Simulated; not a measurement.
**CdS (Hawleyite) under biaxial strain, [001] free**

How do the gap, the valleys and the masses of CdS (Hawleyite) change in a film strained to its substrate, grown along [001]? The cell was relaxed beforehand at this level; its volume lies 2.4 % over that of the starting entry.

Calculated with an electronic-structure code; DFT r2SCAN, scalar-relativistic, plane waves, PAW; PAW set soft_1.

Report form: the programs' logs are mostly left out.

### 1. Set-up

It takes space group F-43m (No. 216, cubic). Conventional cell: a = 5.880 Å, b = 5.880 Å, c = 5.880 Å, α = 90.00°, β = 90.00°, γ = 90.00°. Cd has 4 S at 2.55 Å nearest. S has 4 Cd at 2.55 Å nearest. Farther neighbours and most contacts between anions are not listed.

Coordinates:

```cif
data_structure
_symmetry_space_group_name_H-M 'F-43m'
_symmetry_Int_Tables_number 216
_cell_length_a 5.8800
_cell_length_b 5.8800
_cell_length_c 5.8800
_cell_angle_alpha 90.000
_cell_angle_beta 90.000
_cell_angle_gamma 90.000
_cell_volume 203.30
loop_
_atom_site_label
_atom_site_type_symbol
_atom_site_symmetry_multiplicity
_atom_site_Wyckoff_symbol
_atom_site_fract_x
_atom_site_fract_y
_atom_site_fract_z
_atom_site_occupancy
Cd1 Cd 4 a 0.00000 0.00000 0.00000 1
S1 S 4 c 0.25000 0.25000 0.25000 1
```

### 2. Tighter thresholds

The runs that follow take small differences, which need a base closer to rest than an ordinary relaxation gives.

Contents of input.yaml:

```yaml
crystal:
  lattice:
    - [0.0, 2.9400249856, 2.9400249856]
    - [2.9400249856, 0.0, 2.9400249856]
    - [2.9400249856, 2.9400249856, 0.0]
  atoms:
    - { symbol: Cd, position: [0.0, 0.0, 0.0] }
    - { symbol: S, position: [0.75, 0.75, 0.75] }
kpoints:
  mp_grid: { grid: [6, 6, 6] }
hamiltonian:
  xc: r2scan
  pseudopotentials: { kind: paw, paw: { folder: soft_1 } }
scf:
  occupations: { method: fixed }
output:
  forces: true
  stress: true
  eigenvalues: true
relax:
  adjacent_minimum: "off"
  f_tol: 0.001
  max_steps: 60
  cell: { stress_tol: 0.01 }
```

Command:

```sh
dft run input.yaml --threads 4 --pin off --max-ram 9216MiB --backend cpu --events-out ev --progress --plain --runs-dir out
```

Run time: 3.8 s. Hardware: 4 threads of Arm Neoverse V1, shared host; peak memory 0.46 GiB; 13 s of CPU time.

Little changed from the start: no atom moved by 0.005 Å and no cell edge by 0.1 %.

This step gave:

* free energy: -9175.6684 eV
* pressure: 0.001037 GPa
* energy per atom: -4587.8342 eV
* volume per atom: 25.40 Å³/atom
* VBM k: 0, 0, 0
* CBM k: 0, 0, 0
* gap on the ground-state mesh: 1.537 eV
* direct gap on the ground-state mesh: 1.537 eV

### 3. Cell, strain +0 %

A single point: the atoms stay put, and the electrons are solved self-consistently.

The unstrained member of the series.

input.yaml, the sections that differ from step 2:

```yaml
crystal:
  lattice:
    - [0.0, 2.9396126196, 2.9396126196]
    - [2.9396126196, 0.0, 2.9396126196]
    - [2.9396126196, 2.9396126196, 0.0]
  atoms:
    - { symbol: Cd, position: [0.0, 0.0, 0.0] }
    - { symbol: S, position: [0.75, 0.75, 0.75] }
scf:
  occupations: { method: gaussian, width: 0.02 }
# kpoints, hamiltonian, output: as in step 2
# relax: removed
```

The job ended after 1.4 s (4 threads; peak memory 0.44 GiB; 4.5 s of CPU time).

The pressure is 0.00 GPa.

The run ends at a pressure of 0.00 GPa.

### 4. Band edges, strain +0 %

Central differences along 13 directions give the curvature at each extremum. Two step lengths are used, which the caption names.

input.yaml, the sections that differ from step 3:

```yaml
scf:
  occupations: { method: gaussian, width: 0.01 }
  n_extra_bands: 8
output:
  eigenvalues: true
  eigenstates:
    kpoints:
      - [0.0, 0.0, 0.0]
      - [0.0, 0.003742831, 0.003742831]
      - [0.003742831, 0.0, 0.003742831]
      - [0.003742831, 0.003742831, 0.0]
      - [0.002646581, 0.002646581, 0.005293162]
      - [-0.002646581, 0.002646581, 0.0]
      - [0.002646581, 0.005293162, 0.002646581]
      - [-0.002646581, 0.0, 0.002646581]
      [... 98 more points cut here ...]
checkpoint:
  read: start.run
  write: ck
  compress: false
  write_wavefunctions: false
  write_every: 100000
# crystal, kpoints, hamiltonian: as in step 3
```

The job ended after 4.6 s (4 threads; peak memory 0.42 GiB).

Principal masses from central differences at 0.008 and 0.03 1/Å; none where several bands meet, where no mass tensor could be fitted or where the gap at the point is too small for a parabola. Band extrema:

| band | point | k1 | k2 | k3 | valleys in the zone | degeneracy | E - E_VBM (eV) | direct gap there (eV) | m1 (m_e) | m2 (m_e) | m3 (m_e) | DOS mass of one valley (m_e) | conductivity mass (m_e) | non-parabolicity (1/eV) |
| --- | --- | --- | --- | --- | --- | --- | --- | --- | --- | --- | --- | --- | --- | --- |
| conduction | Γ | 0 | 0 | 0 | 1 | 1 | 1.537 | 1.537 | 0.151 | 0.151 | 0.151 | 0.151 | 0.151 | - |
| valence | Γ | 0 | 0 | 0 | 1 | 3 | 0 | 1.537 | - | - | - | - | - | - |

The gap is 1.537 eV. Spin–orbit coupling, left out, would remix the top valence bands.

### 5. Cell, strain -0.5 %

The strain in the plane is imposed. The free axis is adjusted in a few runs until its stress vanishes, with the ions relaxed where symmetry leaves them free; the last run is shown.

The cell differs from the one that the last finished run ended in (c 4.157 → 4.136 Å, α 60.0 → 60.2°, β 60.0 → 60.2°, γ 60.0 → 59.6°; other edges change by under 0.2 %).

input.yaml, the sections that differ from step 4:

```yaml
crystal:
  lattice:
    - [0.0, 2.9249145565, 2.9614289968]
    - [2.9249145565, 0.0, 2.9614289968]
    - [2.9249145565, 2.9249145565, 0.0]
  atoms:
    - { symbol: Cd, position: [0.0, 0.0, 0.0] }
    - { symbol: S, position: [0.75, 0.75, 0.75] }
scf:
  occupations: { method: gaussian, width: 0.02 }
output:
  forces: true
  stress: true
  eigenvalues: true
# kpoints, hamiltonian: as in step 4
# checkpoint: removed
```

Run time: 2.1 s. Hardware: 4 threads; peak memory 0.46 GiB.

With a free strain of +0.74 %, built into this cell, the stress on the free axis is gone.

### 6. Band edges, strain -0.5 %

input.yaml, the sections that differ from step 5:

```yaml
scf:
  occupations: { method: gaussian, width: 0.01 }
  n_extra_bands: 8
output:
  eigenvalues: true
  eigenstates:
    kpoints:
      - [0.0, 0.0, 0.0]
      - [0.0, 0.003724117, 0.003724117]
      - [0.003724117, 0.0, 0.003724117]
      - [0.003770609, 0.003770609, 0.0]
      - [0.002633348, 0.002633348, 0.005266697]
      - [-0.002633348, 0.002633348, 0.0]
      - [0.002666223, 0.005299571, 0.002633348]
      - [-0.002666223, -3.2875e-05, 0.002633348]
      [... 98 more points cut here ...]
checkpoint:
  read: start.run
  write: ck
  compress: false
  write_wavefunctions: false
  write_every: 100000
# crystal, kpoints, hamiltonian: as in step 5
```

Run time: 5.2 s. Hardware: 4 threads; peak memory 0.44 GiB.

Principal masses from central differences at 0.008 and 0.03 1/Å; none where several bands meet, where no mass tensor could be fitted or where the gap at the point is too small for a parabola. Band extrema:

| band | point | k1 | k2 | k3 | valleys in the zone | degeneracy | E - E_VBM (eV) | direct gap there (eV) | m1 (m_e) | m2 (m_e) | m3 (m_e) | DOS mass of one valley (m_e) | conductivity mass (m_e) | non-parabolicity (1/eV) |
| --- | --- | --- | --- | --- | --- | --- | --- | --- | --- | --- | --- | --- | --- | --- |
| conduction | Γ | 0 | 0 | 0 | 1 | 1 | 1.53 | 1.53 | 0.151 | 0.151 | 0.152 | 0.152 | 0.152 | - |
| valence | Γ | 0 | 0 | 0 | 1 | 2 | 0 | 1.53 | - | - | - | - | - | - |

The gap is 1.530 eV, -7 meV against the first member of the series.

### 7. Cell, strain +0.5 %

The cell differs from the one that the last finished run ended in (a 4.162 → 4.152 Å, b 4.162 → 4.152 Å, c 4.136 → 4.178 Å, α 60.2 → 59.8°, β 60.2 → 59.8°, γ 59.6 → 60.4°).

input.yaml, the sections that differ from step 6:

```yaml
crystal:
  lattice:
    - [0.0, 2.9543106827, 2.9177962424]
    - [2.9543106827, 0.0, 2.9177962424]
    - [2.9543106827, 2.9543106827, 0.0]
  atoms:
    - { symbol: Cd, position: [0.0, 0.0, 0.0] }
    - { symbol: S, position: [0.75, 0.75, 0.75] }
scf:
  occupations: { method: gaussian, width: 0.02 }
output:
  forces: true
  stress: true
  eigenvalues: true
# kpoints, hamiltonian: as in step 6
# checkpoint: removed
```

Run time: 2 s. Hardware: 4 threads; peak memory 0.47 GiB.

With a free strain of -0.74 %, built into this cell, the stress on the free axis is gone.

### 8. Band edges, strain +0.5 %

input.yaml, the sections that differ from step 7:

```yaml
scf:
  occupations: { method: gaussian, width: 0.01 }
  n_extra_bands: 8
output:
  eigenvalues: true
  eigenstates:
    kpoints:
      - [0.0, 0.0, 0.0]
      - [0.0, 0.003761545, 0.003761545]
      - [0.003761545, 0.0, 0.003761545]
      - [0.003715054, 0.003715054, 0.0]
      - [0.002659814, 0.002659814, 0.005319628]
      - [-0.002659814, 0.002659814, 0.0]
      - [0.00262694, 0.005286754, 0.002659814]
      - [-0.00262694, 3.2875e-05, 0.002659814]
      [... 98 more points cut here ...]
checkpoint:
  read: start.run
  write: ck
  compress: false
  write_wavefunctions: false
  write_every: 100000
# crystal, kpoints, hamiltonian: as in step 7
```

The job ended after 5.1 s (4 threads; peak memory 0.44 GiB; 20 s of CPU time).

Principal masses from central differences at 0.008 and 0.03 1/Å; none where several bands meet, where no mass tensor could be fitted or where the gap at the point is too small for a parabola; none for the valence maximum, since another band lies close below it and the curvature changes within a few kT or between the two step lengths. Band extrema:

```
      band  point  k1  k2  k3  valleys in the zone  degeneracy  E - E_VBM (eV)  direct gap there (eV)  m1 (m_e)  m2 (m_e)  m3 (m_e)  DOS mass of one valley (m_e)  conductivity mass (m_e)  non-parabolicity (1/eV)
conduction      Γ   0   0   0                    1           1           1.506                  1.506      0.15     0.151     0.151                         0.151                    0.151                        -
   valence      Γ   0   0   0                    1           1               0                  1.506         -         -         -                             -                        -                        -
```

The gap is 1.506 eV, -30 meV against the first member of the series.

### 9. Cell, strain -1 %

The cell differs from the one that the last finished run ended in (a 4.152 → 4.168 Å, b 4.152 → 4.168 Å, c 4.178 → 4.116 Å, α 59.8 → 60.4°, β 59.8 → 60.4°, γ 60.4 → 59.2°).

input.yaml, the sections that differ from step 8:

```yaml
crystal:
  lattice:
    - [0.0, 2.9102164934, 2.983245374]
    - [2.9102164934, 0.0, 2.983245374]
    - [2.9102164934, 2.9102164934, 0.0]
  atoms:
    - { symbol: Cd, position: [0.0, 0.0, 0.0] }
    - { symbol: S, position: [0.75, 0.75, 0.75] }
scf:
  occupations: { method: gaussian, width: 0.02 }
output:
  forces: true
  stress: true
  eigenvalues: true
# kpoints, hamiltonian: as in step 8
# checkpoint: removed
```

The job ended after 2.1 s (4 threads; peak memory 0.47 GiB; 7.5 s of CPU time).

With a free strain of +1.48 %, built into this cell, the stress on the free axis is gone.

### 10. Band edges, strain -1 %

input.yaml, the sections that differ from step 9:

```yaml
scf:
  occupations: { method: gaussian, width: 0.01 }
  n_extra_bands: 8
output:
  eigenvalues: true
  eigenstates:
    kpoints:
      - [0.0, 0.0, 0.0]
      - [0.0, 0.003705403, 0.003705403]
      - [0.003705403, 0.0, 0.003705403]
      - [0.003798386, 0.003798386, 0.0]
      - [0.002620115, 0.002620115, 0.005240231]
      - [-0.002620115, 0.002620115, 0.0]
      - [0.002685864, 0.00530598, 0.002620115]
      - [-0.002685864, -6.5749e-05, 0.002620115]
      [... 98 more points cut here ...]
checkpoint:
  read: start.run
  write: ck
  compress: false
  write_wavefunctions: false
  write_every: 100000
# crystal, kpoints, hamiltonian: as in step 9
```

Run time: 5.2 s. Hardware: 4 threads; peak memory 0.43 GiB.

Principal masses from central differences at 0.008 and 0.03 1/Å; none where several bands meet, where no mass tensor could be fitted or where the gap at the point is too small for a parabola. Band extrema:

| band | point | k1 | k2 | k3 | valleys in the zone | degeneracy | E - E_VBM (eV) | direct gap there (eV) | m1 (m_e) | m2 (m_e) | m3 (m_e) | DOS mass of one valley (m_e) | conductivity mass (m_e) | non-parabolicity (1/eV) |
| --- | --- | --- | --- | --- | --- | --- | --- | --- | --- | --- | --- | --- | --- | --- |
| conduction | Γ | 0 | 0 | 0 | 1 | 1 | 1.522 | 1.522 | 0.151 | 0.151 | 0.153 | 0.152 | 0.152 | - |
| valence | Γ | 0 | 0 | 0 | 1 | 2 | 0 | 1.522 | - | - | - | - | - | - |

The gap is 1.522 eV, -15 meV against the first member of the series.

### 11. Cell, strain +1 %

The cell differs from the one that the last finished run ended in (a 4.168 → 4.147 Å, b 4.168 → 4.147 Å, c 4.116 → 4.199 Å, α 60.4 → 59.6°, β 60.4 → 59.6°, γ 59.2 → 60.8°).

input.yaml, the sections that differ from step 10:

```yaml
crystal:
  lattice:
    - [0.0, 2.9690087458, 2.8959798652]
    - [2.9690087458, 0.0, 2.8959798652]
    - [2.9690087458, 2.9690087458, 0.0]
  atoms:
    - { symbol: Cd, position: [0.0, 0.0, 0.0] }
    - { symbol: S, position: [0.75, 0.75, 0.75] }
scf:
  occupations: { method: gaussian, width: 0.02 }
output:
  forces: true
  stress: true
  eigenvalues: true
# kpoints, hamiltonian: as in step 10
# checkpoint: removed
```

Run time: 2.1 s. Hardware: 4 threads; peak memory 0.46 GiB.

With a free strain of -1.48 %, built into this cell, the stress on the free axis is gone.

### 12. Band edges, strain +1 %

input.yaml, the sections that differ from step 11:

```yaml
scf:
  occupations: { method: gaussian, width: 0.01 }
  n_extra_bands: 8
output:
  eigenvalues: true
  eigenstates:
    kpoints:
      - [0.0, 0.0, 0.0]
      - [0.0, 0.003780259, 0.003780259]
      - [0.003780259, 0.0, 0.003780259]
      - [0.003687276, 0.003687276, 0.0]
      - [0.002673047, 0.002673047, 0.005346094]
      - [-0.002673047, 0.002673047, 0.0]
      - [0.002607298, 0.005280345, 0.002673047]
      - [-0.002607298, 6.5749e-05, 0.002673047]
      [... 98 more points cut here ...]
checkpoint:
  read: start.run
  write: ck
  compress: false
  write_wavefunctions: false
  write_every: 100000
# crystal, kpoints, hamiltonian: as in step 11
```

Run time: 5.2 s. Hardware: 4 threads; peak memory 0.44 GiB.

Principal masses from central differences at 0.008 and 0.03 1/Å; none where several bands meet, where no mass tensor could be fitted or where the gap at the point is too small for a parabola; none for the valence maximum, since another band lies close below it and the curvature changes within a few kT or between the two step lengths. Band extrema:

| band | point | k1 | k2 | k3 | valleys in the zone | degeneracy | E - E_VBM (eV) | direct gap there (eV) | m1 (m_e) | m2 (m_e) | m3 (m_e) | DOS mass of one valley (m_e) | conductivity mass (m_e) | non-parabolicity (1/eV) |
| --- | --- | --- | --- | --- | --- | --- | --- | --- | --- | --- | --- | --- | --- | --- |
| conduction | Γ | 0 | 0 | 0 | 1 | 1 | 1.477 | 1.477 | 0.149 | 0.151 | 0.151 | 0.15 | 0.15 | - |
| valence | Γ | 0 | 0 | 0 | 1 | 1 | 0 | 1.477 | - | - | - | - | - | - |

The gap is 1.477 eV, -60 meV against the first member of the series.

### 13. Cell, strain -1.5 %

The cell differs from the one that the last finished run ended in (a 4.147 → 4.172 Å, b 4.147 → 4.172 Å, c 4.199 → 4.095 Å, α 59.6 → 60.6°, β 59.6 → 60.6°, γ 60.8 → 58.8°).

input.yaml, the sections that differ from step 12:

```yaml
crystal:
  lattice:
    - [0.0, 2.8955184303, 3.0041457801]
    - [2.8955184303, 0.0, 3.0041457801]
    - [2.8955184303, 2.8955184303, 0.0]
  atoms:
    - { symbol: Cd, position: [0.0, 0.0, 0.0] }
    - { symbol: S, position: [0.75, 0.75, 0.75] }
scf:
  occupations: { method: gaussian, width: 0.02 }
output:
  forces: true
  stress: true
  eigenvalues: true
# kpoints, hamiltonian: as in step 12
# checkpoint: removed
```

Run time: 2.3 s. Hardware: 4 threads; peak memory 0.45 GiB.

With a free strain of +2.20 %, built into this cell, the stress on the free axis is gone.

### 14. Band edges, strain -1.5 %

input.yaml, the sections that differ from step 13:

```yaml
scf:
  occupations: { method: gaussian, width: 0.01 }
  n_extra_bands: 8
output:
  eigenvalues: true
  eigenstates:
    kpoints:
      - [0.0, 0.0, 0.0]
      - [0.0, 0.003686689, 0.003686689]
      - [0.003686689, 0.0, 0.003686689]
      - [0.003824997, 0.003824997, 0.0]
      - [0.002606882, 0.002606882, 0.005213765]
      - [-0.002606882, 0.002606882, 0.0]
      - [0.002704681, 0.005311564, 0.002606882]
      - [-0.002704681, -9.7799e-05, 0.002606882]
      [... 98 more points cut here ...]
checkpoint:
  read: start.run
  write: ck
  compress: false
  write_wavefunctions: false
  write_every: 100000
# crystal, kpoints, hamiltonian: as in step 13
```

Wall time 5.3 s (4 threads); peak memory 0.43 GiB; 20 s of CPU time.

Principal masses from central differences at 0.008 and 0.03 1/Å; none where several bands meet, where no mass tensor could be fitted or where the gap at the point is too small for a parabola. Band extrema:

```
      band  point  k1  k2  k3  valleys in the zone  degeneracy  E - E_VBM (eV)  direct gap there (eV)  m1 (m_e)  m2 (m_e)  m3 (m_e)  DOS mass of one valley (m_e)  conductivity mass (m_e)  non-parabolicity (1/eV)
conduction      Γ   0   0   0                    1           1           1.515                  1.515     0.151     0.151     0.154                         0.152                    0.152                        -
   valence      Γ   0   0   0                    1           2               0                  1.515         -         -         -                             -                        -                        -
```

The gap is 1.515 eV, -22 meV against the first member of the series.

### 15. Cell, strain +1.5 %

The cell differs from the one that the last finished run ended in (a 4.172 → 4.142 Å, b 4.172 → 4.142 Å, c 4.095 → 4.220 Å, α 60.6 → 59.4°, β 60.6 → 59.4°, γ 58.8 → 61.2°).

input.yaml, the sections that differ from step 14:

```yaml
crystal:
  lattice:
    - [0.0, 2.9837068089, 2.8727503184]
    - [2.9837068089, 0.0, 2.8727503184]
    - [2.9837068089, 2.9837068089, 0.0]
  atoms:
    - { symbol: Cd, position: [0.0, 0.0, 0.0] }
    - { symbol: S, position: [0.75, 0.75, 0.75] }
scf:
  occupations: { method: gaussian, width: 0.02 }
output:
  forces: true
  stress: true
  eigenvalues: true
# kpoints, hamiltonian: as in step 14
# checkpoint: removed
```

The job ended after 2 s (4 threads; peak memory 0.46 GiB).

With a free strain of -2.27 %, built into this cell, the stress on the free axis is gone.

[end of part 1 of 2]

[Launcher and loader lines and one remark on files are left out of these logs.]

[Logs are printed without paths, hosts, clocks, repeated set-up lines and the standing remarks that a program may print on its own settings, such as how far it seeks lower states.]

[Hosts, paths, dates, database ids (printed as entryN), source tags and the programs' standing remarks are cut or masked in the printed files.]
